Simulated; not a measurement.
**Polarisability and absorbance of two-dimensional GeBr2 (model structure)**

Wanted: the polarisability per area and the absorbance of a GeBr2 (model structure) sheet. The cell was made here by substitution or stacking, whether or not such a phase is known.

Method: DFT, PBE, plane-wave PAW, default files, scalar-relativistic, independent-particle optical response without local fields.

This is a report of a sequence of runs, with most program output left out.

## 1. Set-up

The cell holds 3 atoms: 2 Br and 1 Ge. Its edges and angles: a = 3.775 Å, b = 3.775 Å, c = 30.007 Å, α = 90.0°, β = 90.0°, γ = 120.0°. All I replaced by Br in a single layer of GeI2. Vacuum lies along c. The height across the vacuum is the one that the program set for its solve, not the one typed.

## 2. Relaxation

The structure was built or cut out here, so it is relaxed before any spectrum is computed.

This step: DFT, PBE, plane-wave PAW, default files, scalar-relativistic, relaxation.

Input file input.yaml:

```yaml
crystal:
  lattice:
    - [3.77511055, 0.0, 0.0]
    - [-1.88755528, 3.26934164, 0.0]
    - [0.0, 0.0, 19.395]
  atoms:
    - { symbol: Br, position: [0.0, 0.0, 0.58000178] }
    - { symbol: Br, position: [0.66666667, 0.33333333, 0.41999822] }
    - { symbol: Ge, position: [0.33333333, 0.66666667, 0.5] }
  periodic: [true, true, false]
kpoints:
  mp_grid: { grid: [8, 8, 1] }
scf:
  occupations: { method: fermi_dirac, width: 0.05 }
hamiltonian:
  xc: pbe
  pseudopotentials: { kind: paw }
output:
  forces: true
  stress: true
relax:
  f_tol: 0.02
  max_steps: 50
  cell: {}
```

Run with:

```bash
dft run input.yaml --threads 4 --pin off --max-ram 8192MiB --backend cpu --events-out ev --progress --plain --runs-dir out
```

It took 8.1 s on 4 threads of Intel Xeon Platinum 8375C at 2.90GHz (Ice Lake), shared host; peak memory 0.78 GiB.

With the open boundary the program solves in a cell lengthened to 30.0 Å along the normal; volumes below are of that cell.

The steps of the relaxation:

```
step  energy less that of the first step (eV)  largest force component (eV/Å)  volume (Å³)
   1                                   0.0000                          1.1963       370.34
   2                                  -0.2891                          0.1419       382.76
   3                                  -0.3612                          0.0382       403.66
   4                                  -0.3875                          0.0037       425.35
   5                                  -0.3880                          0.0019       428.81
  6*                                  -0.3900                          0.0018       428.81
   7                                  -0.3900                          0.0013       429.99
  8*                                  -0.3900                          0.0013       429.99
```

Relaxation steps marked * repeat the geometry before them on a plane-wave basis chosen anew for their cell, so energy and pressure can jump there.

The run keeps the 12 symmetry operations that it works with, so distortions that break them were not tested.

```
cell as run  before  after  change
      a (Å)   3.775  4.068  +7.8 %
      b (Å)   3.775  4.068  +7.8 %
```

The atoms that moved most (Å, along periodic axes as changes of fractional coordinates times the final cell, across vacuum about the mean position):

```
atom     dx     dy      dz  length
 Br2  0.000  0.000  -0.055   0.055
 Br1  0.000  0.000   0.055   0.055
```

The relaxed structure:

```cif
data_structure
_symmetry_space_group_name_H-M 'P 1'
_symmetry_Int_Tables_number 1
_cell_length_a 4.0678
_cell_length_b 4.0678
_cell_length_c 30.0065
_cell_angle_alpha 90.000
_cell_angle_beta 90.000
_cell_angle_gamma 120.000
_cell_volume 429.99
loop_
_atom_site_label
_atom_site_type_symbol
_atom_site_fract_x
_atom_site_fract_y
_atom_site_fract_z
_atom_site_occupancy
Br1 Br 0.00000 0.00000 0.37673 1
Br2 Br 0.66667 0.33333 0.26962 1
Ge3 Ge 0.33333 0.66667 0.32318 1
```

The relaxation ends with a largest force component of 0.0013 eV/Å.

## 3. Ground state and bands

The self-consistent density comes first; it also tells whether there is a gap, which decides the occupations and the need for a Drude term.

This step: DFT, PBE, plane-wave PAW, default files, scalar-relativistic, ground state.

The cell differs from the one that the last finished run ended in (c 30.007 → 18.210 Å).

Input file input.yaml:

```yaml
crystal:
  lattice:
    - [4.0677888215, 3.1e-09, 0.0]
    - [-2.0338944134, 3.5228084551, 0.0]
    - [0.0, 0.0, 18.21]
  atoms:
    - { symbol: Br, position: [0.0, 0.0, 0.5882480011] }
    - { symbol: Br, position: [0.6666666667, 0.3333333333, 0.4117519989] }
    - { symbol: Ge, position: [0.3333333333, 0.6666666667, 0.5] }
kpoints:
  mp_grid: { grid: [8, 8, 1] }
  band_path:
    path:
      - [0.0, 0.0, 0.0]
      - [0.5, 0.0, 0.0]
      - [0.33333333, 0.33333333, 0.0]
      - [0.0, 0.0, 0.0]
    npoints: 20
scf:
  occupations: { method: fermi_dirac, width: 0.05 }
  n_extra_bands: 7
hamiltonian:
  xc: pbe
  pseudopotentials: { kind: paw }
output:
  forces: true
  stress: true
  populations: true
  write_bands: true
  write_density: true
  write_potential: true
  elf: true
  volumetric_format: npy
```

The job ended after 2.1 s (4 threads; peak memory 0.62 GiB; 7.5 s of CPU time).

This step gave:

```
free energy                  : -9863.0885 eV
Fermi energy                 : -1.991 eV
gap by band count            : 2.336 eV
electrons                    : 28
symmetry operations          : 12
gap on the k-mesh            : 2.336 eV
gap on the path              : 2.335 eV
least direct gap on the path : 2.847 eV
```

There is a gap, 2.33 eV on the path, so no carriers' term is needed.

Electronic bands along the path, in eV, zero at the Fermi level; v1 is the highest filled band, c1 the lowest empty one:

```
  point     v4     v3     v2     v1    c1    c2    c3    c4
      Γ  -2.57  -2.43  -2.43  -1.75  1.11  2.31  2.31  4.80
halfway  -3.22  -2.65  -2.38  -1.34  1.88  2.80  2.90  5.46
      M  -3.60  -2.63  -2.51  -1.88  2.12  3.09  3.38  5.27
halfway  -3.76  -2.72  -2.61  -1.48  2.65  2.94  3.39  5.85
      K  -4.13  -2.69  -2.69  -1.29  2.96  2.96  3.48  7.02
halfway  -3.08  -2.76  -2.49  -1.24  2.33  2.58  3.03  5.75
      Γ  -2.57  -2.43  -2.43  -1.75  1.11  2.31  2.31  4.80
```

Electrostatic potential energy in the ca plane at fractional y = 0.000, with atoms of Br within 0.2 Å of it. With pseudopotentials it is smooth inside the atoms' cores, unlike the true potential.

Ten even steps from '0' (-24 eV) to '9' (3 eV), each cell a mean:
```
99999999999999999999999700005999999999999999
99999999999999999999998852148999999999999999
99999999999999999998888888889999999999999999
99999999999999999888877789999999999999999999
99999999999999999878777789999999999999999999
99999999999999999888877888999999999999999999
99999999999999999999888876579999999999999999
99999999999999999999999730027999999999999999
99999999999999999999999600005999999999999999
```
Atoms in or near the plane, at fractional coordinates: Br at (0.59, 0.00).

Valence density in the ca plane at fractional y = 0.000, with atoms of Br within 0.2 Å of it. It is the smooth field of the valence electrons, not physical close to the nuclei.

Ten steps, logarithmic in the rise over the least value, from '0' (0.0 e/Å³) to '9' (1.1 e/Å³), each cell a mean:
```
00000000000000001222235899998520000000000000
00000000000000012333335689987420000000000000
00000000000000124555555567764210000000000000
00000000000000135677666554432100000000000000
00000000000000135677666544321100000000000000
00000000000000134666655555543100000000000000
00000000000000123444444678875310000000000000
00000000000000012233335799997520000000000000
00000000000000001122235898898521000000000000
```
Atoms in or near the plane, at fractional coordinates: Br at (0.59, 0.00).

## 4. Spectrum

The spectrum is a sum over vertical transitions between filled and empty bands at the fixed density, so many empty bands are needed.

This step: DFT, PBE, plane-wave PAW, default files, scalar-relativistic, independent-particle optical response without local fields.

input.yaml, the sections that differ from step 3:

```yaml
kpoints:
  mp_grid: { grid: [8, 8, 1] }
scf:
  occupations: { method: fixed }
output:
  optics:
    e_range: [0, 15]
    de: 0.05
    sigma: 0.1
    nscf_kmesh: { grid: [15, 15, 1] }
    bands: { spectra_wanted_up_to: 15 }
# crystal, hamiltonian: as in step 3
```

Run time: 14 s. Hardware: 4 threads; peak memory 1.4 GiB; 54 s of CPU time.

This step gave:

```
static polarisability along x                         : 2.958 Å
onset (0.5 % absorbance, or the direct gap if higher) : 2.917 eV
strongest absorbance peak                             : 4.638 eV
peak absorbance                                       : 21.18 %
least direct gap on the mesh                          : 2.850 eV
bands summed                                          : 62
spectra valid up to                                   : 20.72 eV
program's estimate of the k-sum error in Im epsilon   : 0.06 %
electrons in the f-sum                                : 17.09
```

The absorbance of the free sheet, E ∥ x or y has structure finer than the step of the table below, so its rows give means over 0.5 eV, whole bins alone (the curve runs from 0 to 15 eV). Peaks (eV: height): 4.65: 21.2, 5.55: 15.4, 9.00: 14.0, 9.40: 12.3.

Absorbance of the free sheet, E ∥ x or y against photon energy; means over each step:

photon energy (eV), absorbance of the free sheet, E ∥ x or y (%) and a bar:
```
      2.5        0.0 
      3.0        1.3 ##
      3.5        7.3 ###########
      4.0       16.5 #########################
      4.5       19.6 ##############################
      5.0       13.1 ####################
      5.5       13.1 ####################
      6.0        9.1 ##############
      6.5        1.5 ##
      7.0        2.3 ####
      7.5        3.8 ######
      8.0        3.1 #####
      8.5        4.3 #######
      9.0       10.9 #################
      9.5       10.8 #################
     10.0        9.5 ###############
     10.5        7.4 ###########
     11.0        7.0 ###########
     11.5        7.1 ###########
     12.0        7.3 ###########
     12.5        5.5 ########
     13.0        5.1 ########
     13.5        4.2 ######
     14.0        4.9 #######
     14.5        4.2 #######
```

The Im polarisability per area, E ∥ x or y has structure finer than the step of the table below, so its rows give means over 0.5 eV, whole bins alone (the curve runs from 0 to 15 eV). Peaks (eV: height): 4.30: 9.21, 4.65: 9.23, 5.55: 5.18, 9.00: 2.85.

Im polarisability per area, E ∥ x or y against photon energy; means over each step:

```
photon energy (eV)  Im polarisability per area, E ∥ x or y (Å)
               2.5                                      2.6e-4
               3.0                                       0.678
               3.5                                        3.57
               4.0                                        7.86
               4.5                                        8.64
               5.0                                        4.84
               5.5                                        4.36
               6.0                                        2.66
               6.5                                       0.372
               7.0                                       0.528
               7.5                                       0.832
               8.0                                       0.624
               8.5                                       0.832
               9.0                                        2.16
               9.5                                        2.01
              10.0                                        1.66
              10.5                                        1.21
              11.0                                        1.08
              11.5                                        1.04
              12.0                                        1.03
              12.5                                       0.739
              13.0                                       0.658
              13.5                                       0.511
              14.0                                       0.573
              14.5                                       0.482
```

The Re polarisability per area, E ∥ x or y by photon energy:

```
photon energy (eV)  Re polarisability per area, E ∥ x or y (Å)
               0.0                                        2.96
               0.5                                        2.99
               1.0                                        3.10
               1.5                                        3.30
               2.0                                        3.66
               2.5                                        4.33
               3.0                                        6.14
               3.5                                        9.14
               4.0                                        4.53
               4.5                                        1.19
               5.0                                       -3.02
               5.5                                       -1.29
               6.0                                       -3.34
               6.5                                       -1.83
               7.0                                      -0.387
               7.5                                      -0.300
               8.0                                     -0.0631
               8.5                                       0.740
               9.0                                       0.202
               9.5                                      -0.653
              10.0                                      -0.826
              10.5                                      -0.952
              11.0                                      -0.608
              11.5                                      -0.792
              12.0                                      -0.729
              12.5                                      -0.879
              13.0                                      -0.852
              13.5                                      -0.607
              14.0                                      -0.555
              14.5                                      -0.674
              15.0                                      -0.538
```

## 5. Static response with local fields

A static field by perturbation theory: the induced potential is included, and the Born charges come with it.

This step: DFT, PBE, plane-wave PAW, default files, scalar-relativistic, static field response by perturbation theory with local fields.

input.yaml, the sections that differ from step 4:

```yaml
crystal:
  lattice:
    - [4.0677888215, 3.1e-09, 0.0]
    - [-2.0338944134, 3.5228084551, 0.0]
    - [0.0, 0.0, 18.21]
  atoms:
    - { symbol: Br, position: [0.0, 0.0, 0.5882480011] }
    - { symbol: Br, position: [0.6666666667, 0.3333333333, 0.4117519989] }
    - { symbol: Ge, position: [0.3333333333, 0.6666666667, 0.5] }
  periodic: [true, true, false]
dielectric: {}
# kpoints, scf, hamiltonian: as in step 4
# output: removed
```

It took 28 s on 4 threads; peak memory 1.4 GiB.

This step gave:

* static polarisability along x: 2.674 Å

Polarisability per area with local fields (Å):

```
2.67 0.00 0.00
0.00 2.67 0.00
0.00 0.00 0.38
```

Diagonal elements. Born, by row:

```
atom  Z*xx (e)  Z*yy (e)  Z*zz (e)
 Br1    -2.154    -2.154    -0.195
 Br2    -2.154    -2.154    -0.195
 Ge3     4.307     4.307     0.389
```

The principal values of the polarisability per area with local fields are 0.38, 2.67 and 2.67 Å.

## 6. Results

| Item | Value |
| --- | --- |
| gap on the path | 2.33 eV |
| least direct gap on the path | 2.85 eV |
| static polarisability along x | 2.96 Å |
| onset (0.5 % absorbance, or the direct gap if higher) | 2.92 eV |
| strongest absorbance peak | 4.64 eV |
| peak absorbance | 21.2 % |
| static polarisability along x (static response with local fields) | 2.67 Å |

**Reading.** At this level (PBE, independent particles) the GeBr2 sheet has a static in-plane polarisability of 2.96 Å (2.67 Å with local fields) and absorbs 0.0 % of green light at normal incidence. The gap is indirect (2.33 eV), so absorption without phonons can begin only at the direct gap of 2.85 eV. In the base run the highest peak of the absorbance is 21.2 % of normally incident light, at 4.64 eV (E ∥ x, up to 15 eV). With local fields and the functional's kernel the static response is 2.67 against 2.96 for independent particles (-10 %). In the base spectrum excitons and phonon-assisted transitions are missing, and so are local fields; PBE gaps are as a rule too small, which pulls the onset down and the polarisability up. In the base run ε includes the program's bounded estimate of what the bands above those summed add. In the base run the cell is 18.2 Å high, and the in-plane polarisability is (ε − 1) times that height over 4π; a run in another cell uses its own height.

[Logs are printed without paths, hosts, clocks, repeated set-up lines and the standing remarks that a program may print on its own settings, such as how far it seeks lower states.]

[Hosts, paths, dates, database ids (printed as entryN), source tags and the programs' standing remarks are cut or masked in the printed files.]
